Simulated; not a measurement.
# Monolayer T-MgI2, strain -1 %: surface electronic structure, part 2 of 2

How far below the vacuum do the levels of monolayer T-MgI2, strain -1 % lie, and where along the normal do they sit? Spin–orbit coupling is left out of the bands unless a step names it.

DFT, PBEsol, plane-wave PAW, scalar-relativistic; PAW set soft_1.

So far, gap on the k-mesh (eV): step 2 (relaxing the atoms) 3.61.

**3. Bands by layer (continued)**

Peaks of A(k,E) at the labelled points: for each region the eleven nearest the zero at most, each over 6 % of that point's highest, and the highest may be left out; weight and spread sum the levels within three half widths or 0.3 eV, so near peaks share levels. Peaks of the spectral function, the first 40 of 72 rows:

```
point  weight on  E (eV)  A (1/eV)  weight near the peak  rms spread of levels (eV)
    K      total   -3.28     6.453                     1                          0
    K      total    -2.6     12.56                     2                          0
    K      total    -2.1     6.499                     1                          0
    K      total   -0.88     12.71                     2                          0
    K      total    4.44     6.173                     1                          0
    K      total    6.36     12.45                     2                          0
    K        top   -3.28     1.742                  0.27                          0
    K        top    -2.6     3.655                 0.581                          0
    K        top    -2.1     2.361                 0.365                          0
    K        top   -0.88     4.063                 0.639                          0
    K        top    4.44     1.508                 0.244                          0
    K        top    6.36     3.279                 0.527                          0
    K     middle   -3.28     1.053                 0.163                          0
    K     middle    -2.6      2.11                 0.337                          0
    K     middle    -2.1     0.242                 0.034                          0
    K     middle   -0.88     1.594                 0.251                          0
    K     middle    4.44     2.176                 0.353                          0
    K     middle    6.36     3.742                 0.601                          0
    Γ      total    -3.2     6.359                     1                          0
    Γ      total    -0.8       6.5                     1                          0
    Γ      total   -0.28     12.99                     4                      0.144
    Γ      total       0     13.14                     4                      0.144
    Γ      total     4.1     6.278                     1                          0
    Γ      total    4.84     6.297                     1                          0
    Γ      total       6     7.987                     2                      0.046
    Γ      total    6.08         8                     2                      0.046
    Γ        top    -3.2     1.602                 0.252                          0
    Γ        top    -0.8     1.978                 0.303                          0
    Γ        top   -0.28     4.406                 1.394                      0.143
    Γ        top       0     4.697                 1.394                      0.143
    Γ        top     4.1     1.716                 0.273                          0
    Γ        top    4.84     1.704                 0.271                          0
    Γ        top       6     2.087                 0.582                      0.045
    Γ        top    6.08     2.561                 0.582                      0.045
    Γ     middle    -3.2     1.927                 0.303                          0
    Γ     middle    -0.8     0.719                 0.112                          0
    Γ     middle   -0.28     1.013                 0.264                      0.141
    Γ     middle       0     0.716                 0.264                      0.141
    Γ     middle     4.1     1.018                 0.162                          0
    Γ     middle    4.84     0.882                  0.14                          0
```

The DOS has structure finer than the step of the table below, so its rows give means over 1 eV, whole bins alone (the curve runs from -13.9 to 7.22 eV). Peaks (eV: height): total -11.3: 8.46, -0.7: 8.24, 6.0: 6.18, 6.7: 6.19; I 5p -3.1: 3.21, -1.5: 4.38, -0.7: 8.11; I 5s -11.3: 8.33; Mg 3s -3.4: 0.788, 3.6: 0.427, 4.3: 1.77, 4.8: 1.27; Mg 3p* 5.4: 3.84, 6.0: 5.80, 6.7: 6.06.

* holds the states left over by the projection beside any projected weight of its own. DOS against E, zero at the valence-band maximum; means over each step; values in states/eV/cell:

```
E (eV)   total     I 5p     I 5s   Mg 3s   Mg 3p*
   -13       0        0        0       0        0
   -12    1.15   0.0119     1.01   0.126   9.1e-4
   -11    2.85   0.0155     2.80  0.0317  0.00459
   -10       0        0        0       0        0
    -9       0        0        0       0        0
    -8       0        0        0       0        0
    -7       0        0        0       0        0
    -6       0        0        0       0        0
    -5       0        0        0       0        0
    -4   0.347    0.253  0.00537  0.0862  0.00235
    -3    2.99     2.48   0.0860   0.371   0.0494
    -2    2.38     2.28  0.00531  0.0183   0.0730
    -1    5.03     4.91  0.00895  0.0169   0.0867
     0    1.26     1.25   6.8e-5  7.2e-5   0.0143
     1       0        0        0       0        0
     2       0        0        0       0        0
     3  0.0273  0.00582   3.4e-4  0.0161  0.00507
     4    1.25    0.295   0.0225   0.649    0.282
     5    1.54    0.194   0.0398   0.373    0.935
     6    3.64   0.0992  0.00850  0.0975     3.43
```

This run's widths, added to any smearing of the DOS itself: Gaussian 0.45 eV, Lorentzian 0.2 eV plus 0.05 an eV of depth. Intensity against binding energy, zero at the valence-band maximum; values in % of the maximum within 13 eV:

```
binding energy (eV)  21.2 eV  150 eV  250 eV  1486.7 eV  8047.8 eV
               -1.0     2.09    1.61    2.24       2.17       2.01
               -0.5     5.16    3.72    5.31       5.25       4.76
                0.0     25.9    17.8    25.9       25.9       23.2
                0.5     81.1    55.7    80.9       81.0       72.5
                1.0     84.2    58.4    84.5       84.3       75.5
                1.5     56.8    40.1    57.5       57.1       51.2
                2.0     43.0    30.9    44.0       43.3       38.9
                2.5     33.0    25.2    35.1       33.8       30.7
                3.0     42.2    38.7    50.4       45.4       41.6
                3.5     25.8    27.0    33.5       28.4       25.8
                4.0     7.34    7.72    9.58       8.15       7.47
                4.5     2.46    2.72    3.36       2.88       2.79
                5.0     1.35    1.70    2.05       1.72       1.78
                5.5    0.891    1.36    1.58       1.29       1.42
                6.0    0.642    1.24    1.40       1.09       1.30
                6.5    0.489    1.26    1.36       1.02       1.31
                7.0    0.387    1.38    1.44       1.04       1.41
                7.5    0.315    1.60    1.64       1.14       1.63
                8.0    0.262    1.99    1.99       1.34       2.01
                8.5    0.221    2.63    2.59       1.71       2.65
                9.0    0.190    3.75    3.66       2.37       3.77
                9.5    0.165    5.93    5.75       3.68       5.95
               10.0    0.144    11.0    10.6       6.76       11.1
               10.5        -    27.0    26.0       16.4       27.1
               11.0        -    75.3    72.3       45.7       75.5
               11.5        -    94.5    90.7       57.1       94.2
               12.0        -    48.8    46.7       29.2       47.9
               12.5        -    19.0    18.2       11.4       18.6
               13.0        -    8.56    8.22       5.17       8.44
               13.5        -    4.84    4.66       2.94       4.79
```

Maxima picked by a test of local sharpness, so broad peaks and shoulders can be missing; peaks within 0.45 eV of a curve's cut are left out. Valence peaks, by row:

```
photon energy (eV)  binding energy (eV)  height (% of the maximum within 13 eV)  main shell  its share (%)
              21.2                2.951                                   42.63        I 5p          99.19
              21.2               0.7507                                     100        I 5p          99.96
               150                11.35                                     100        I 5s          98.17
               150                3.051                                   39.23        I 5p          70.97
               150               0.7507                                   68.93        I 5p          97.55
               250                11.35                                   95.99        I 5s          98.27
               250                3.051                                   50.62        I 5p          80.75
               250               0.7507                                     100        I 5p          98.71
              1487                11.35                                   60.54        I 5s          98.76
              1487                3.001                                   45.56        I 5p          91.82
              1487               0.7507                                     100        I 5p          99.55
              8048                11.35                                     100        I 5s          99.48
              8048                3.001                                   41.79        I 5p          89.41
              8048               0.7507                                   89.52        I 5p          99.32
```

From the valence-band maximum. Planar mean, electrostatic potential against z:

```
z (Å)  planar mean, electrostatic potential (eV)
  0.0                                       6.33
  0.5                                       6.33
  1.0                                       6.33
  1.5                                       6.33
  2.0                                       6.33
  2.5                                       6.33
  3.0                                       6.33
  3.5                                       6.33
  4.0                                       6.33
  4.5                                       6.32
  5.0                                       6.30
  5.5                                       6.21
  6.0                                       5.78
  6.5                                       3.87
  7.0                                      -2.45
  7.5                                      -4.10
  8.0                                      -4.40
  8.5                                      -1.15
  9.0                                      -4.84
  9.5                                      -4.24
 10.0                                      -1.35
 10.5                                      -4.51
 11.0                                      -4.05
 11.5                                      -1.91
 12.0                                       4.26
 12.5                                       5.87
 13.0                                       6.23
 13.5                                       6.31
 14.0                                       6.32
 14.5                                       6.33
 15.0                                       6.33
 15.5                                       6.33
 16.0                                       6.33
 16.5                                       6.33
 17.0                                       6.33
 17.5                                       6.33
 18.0                                       6.33
```

Shapes are the site's partial DOS without matrix elements, which overweights lines from ligand s bands. The intensity, Mg L2,3 by emission energy less the core level's binding energy, zero at the valence-band maximum; read off at these points:

emission energy less the core level's binding energy (eV), intensity, Mg L2,3 (% of the unpolarised maximum) and a bar:
```
   -13.50        0.9 
   -13.00        1.8 #
   -12.50        5.3 ##
   -12.00       17.3 #####
   -11.78       20.6 ######
   -11.50       17.7 #####
   -11.00        6.6 ##
   -10.50        2.1 #
   -10.00        1.0 
    -9.50        0.6 
    -9.00        0.4 
    -8.50        0.3 
    -8.00        0.3 
    -7.50        0.3 
    -7.00        0.3 
    -6.50        0.3 
    -6.00        0.4 
    -5.50        0.6 
    -5.00        0.9 
    -4.50        1.9 #
    -4.00        9.9 ###
    -3.50       78.7 ########################
    -3.28       99.6 ##############################
    -3.00       66.7 ####################
    -2.50        5.5 ##
    -2.00        5.9 ##
    -1.50        4.3 #
    -1.00        4.5 #
    -0.50        1.1 
     0.00        0.3 
     0.50        0.2 
     1.00        0.1
```

Sums over each group's atoms; left-over states aren't shared out by site. Site centres, by row:

```
  group  element  shell  occupied states  centre of occupied part (eV)  centre up to the window's top (eV)
layer 1        I     5s            1.957                        -11.16                              -10.86
layer 1        I     5p            5.602                        -1.571                               -1.21
layer 2       Mg     3s           0.6504                        -5.243                                1.07
layer 3        I     5s            1.957                        -11.16                              -10.86
layer 3        I     5p            5.602                        -1.571                               -1.21
```

Shapes are the site's partial DOS without matrix elements, which overweights lines from ligand s bands. Emission peaks, by row:

```
   line  energy (eV)  height (%)
Mg L2,3       -11.75       20.73
Mg L2,3       -3.301         100
Mg L2,3       -1.851       6.827
Mg L2,3      -0.9007       5.485
```

Broadened DOS, unweighted empty DOS against E, zero at the valence-band maximum; read off at these points:

```
E (eV)  broadened DOS, unweighted empty DOS (states/eV/cell)
 -0.93                                                     0
 -0.73                                                     0
 -0.53                                                     0
 -0.33                                                     0
 -0.13                                                     0
 -0.03                                                     0
  0.07                                                     0
  0.27                                                     0
  0.47                                                     0
  0.67                                                     0
  0.87                                                     0
  1.17                                                     0
  1.37                                                     0
  1.57                                                     0
  1.77                                                     0
  1.97                                                     0
  2.17                                                     0
  2.37                                                     0
  2.57                                                1.3e-5
  2.77                                                4.3e-4
  2.97                                               0.00673
  3.17                                                0.0501
  3.37                                                 0.181
  3.57                                                 0.357
  3.77                                                 0.589
  3.97                                                  1.11
  4.17                                                  1.72
  4.27                                                  1.83
  4.37                                                  1.77
  4.57                                                  1.51
  4.87                                                  1.41
  5.07                                                  1.31
  5.27                                                  1.66
  5.47                                                  2.03
  5.67                                                  2.44
  5.87                                                  3.69
  6.07                                                  4.69
  6.17                                                  4.71
  6.27                                                  4.51
  6.47                                                  4.16
  6.67                                                  4.26
```

The spectra weight each projected shell by its atomic cross section (Dirac–Hartree–Slater) and angular factor, for linear light with the analyser at 30° from the polarisation. Broadening, on top of any smearing of the DOS itself: a Gaussian of 0.45 eV and a Lorentzian of 0.2 eV plus 0.05 times the binding energy (full widths), Fermi edge at 77 K. Each atom is damped by exp[−depth/(λ cos θ)], θ = 0° from the normal, λ from the universal curve. Curves are cut 10 eV under the photon energy, above any shell that the free atom's threshold puts out of reach, or at the lower edge of the window: 10.3 eV at 21.2 eV, 13.9 eV at 150 eV, 13.9 eV at 250 eV, 13.9 eV at 1486.7 eV and 13.9 eV at 8047.8 eV. A star in tables and legends marks shells that hold the states left over by the projection (1.5 % of the filled ones), a stand-in for orbitals that the files don't project on. Dipole terms alone, which is rough above 3 keV; no background, satellites or final-state effects.

Share of each shell in the spectrum's area (%), by photon energy:

```
shell  21.2 eV  150 eV  250 eV  1486.7 eV  8047.8 eV
 I 5s      0.0    51.0    41.7       31.9       46.8
 I 5p     99.7    44.0    55.0       67.0       52.8
Mg 3s      0.3     4.3     3.0        1.0        0.4
```

Regions along c: top from 10.5 to 14.9 Å, middle from 8.6 to 9.8 Å.

States with weight above 0.08 nearest the zero at K of the zone, within the window kept, -3.7 to 6.5 eV (levels that the program groups as degenerate share a row):

```
E (eV)  weight, total  weight, top  weight, middle
 -3.28           1.00         0.27            0.16
 -2.61           2.00         0.58            0.34
 -2.10           1.00         0.36            0.03
 -0.88           2.00         0.64            0.25
  4.43           1.00         0.24            0.35
  6.35           2.00         0.53            0.60
```

States with weight above 0.08 nearest the zero at Γ of the zone, within the window kept, -3.7 to 6.5 eV (levels that the program groups as degenerate share a row):

```
E (eV)  weight, total  weight, top  weight, middle
 -3.20           1.00         0.25            0.30
 -0.80           1.00         0.30            0.11
 -0.29           2.00         0.68            0.16
  0.00           2.00         0.72            0.11
  4.11           1.00         0.27            0.16
  4.85           1.00         0.27            0.14
  5.99           1.00         0.24            0.04
  6.08           1.00         0.34            0.03
```

States with weight above 0.08 nearest the zero at M of the zone, within the window kept, -3.7 to 6.5 eV (levels that the program groups as degenerate share a row):

```
E (eV)  weight, total  weight, top  weight, middle
 -3.69           1.00         0.28            0.16
 -3.08           1.00         0.31            0.13
 -1.51           1.00         0.30            0.18
 -1.23           1.00         0.31            0.12
 -0.82           1.00         0.30            0.15
 -0.51           1.00         0.37            0.03
  3.61           1.00         0.22            0.29
  5.37           1.00         0.29            0.14
  5.48           1.00         0.28            0.23
  6.49           1.00         0.34            0.14
```

The largest force component on a free atom is 0.036 eV/Å, a little over the usual target of 0.03 eV/Å.

**4. What came out**

```json
{"ionisation potential": "6.33 eV", "electron affinity (Kohn–Sham)": "2.72 eV"}
```

**Reading.** The valence top of monolayer T-MgI2, strain -1 % lies 6.33 eV below the vacuum and the lowest empty level 2.72 eV. The gap on the path is indirect, from Γ to M. At 21.2 eV the valence spectrum has its highest listed peaks within 9.85 eV at 0.8 eV (I 5p) and 3.0 eV (I 5p). At 1486.7 eV the valence spectrum has its highest listed peaks within 13 eV at 0.8 eV (I 5p), 3.0 eV (I 5p) and 11.4 eV (I 5s). The shell named is the one with most of the intensity, cross sections included, not always the one with most states there. In the main run, from 1486.7 eV towards hard X-rays the I 5s share grows by 15 points, as its cross section falls more slowly with photon energy than those of the shells it gains on. The strain counts from the parent's lattice, not from this functional's own. Spin–orbit coupling is left out, which matters for the heavy atoms here. The affinity uses the Kohn–Sham gap, which is too small, so the true affinity is lower and the true ionisation potential usually higher.

Run times and hardware (MgI2, 3 atoms, k-mesh 6×6×1, cutoff 420 eV), all on 4 threads of Arm Neoverse V1, shared host:

| run | level | wall time |
| --- | --- | --- |
| relaxation of atoms | PBEsol+D3(BJ) | 3 s |
| SCF, states at listed k-points and DOS | PBEsol | 4.8 s |

[Logs are printed without paths, hosts, clocks, repeated set-up lines and the standing remarks that a program may print on its own settings, such as how far it seeks lower states.]

[Hosts, paths, dates, database ids (printed as entryN), source tags and the programs' standing remarks are cut or masked in the printed files.]

[Maps of the electrostatic potential energy from the program leave out the sawtooth potential of an applied field or a dipole correction, so their vacuum need not be flat; work functions include it.]
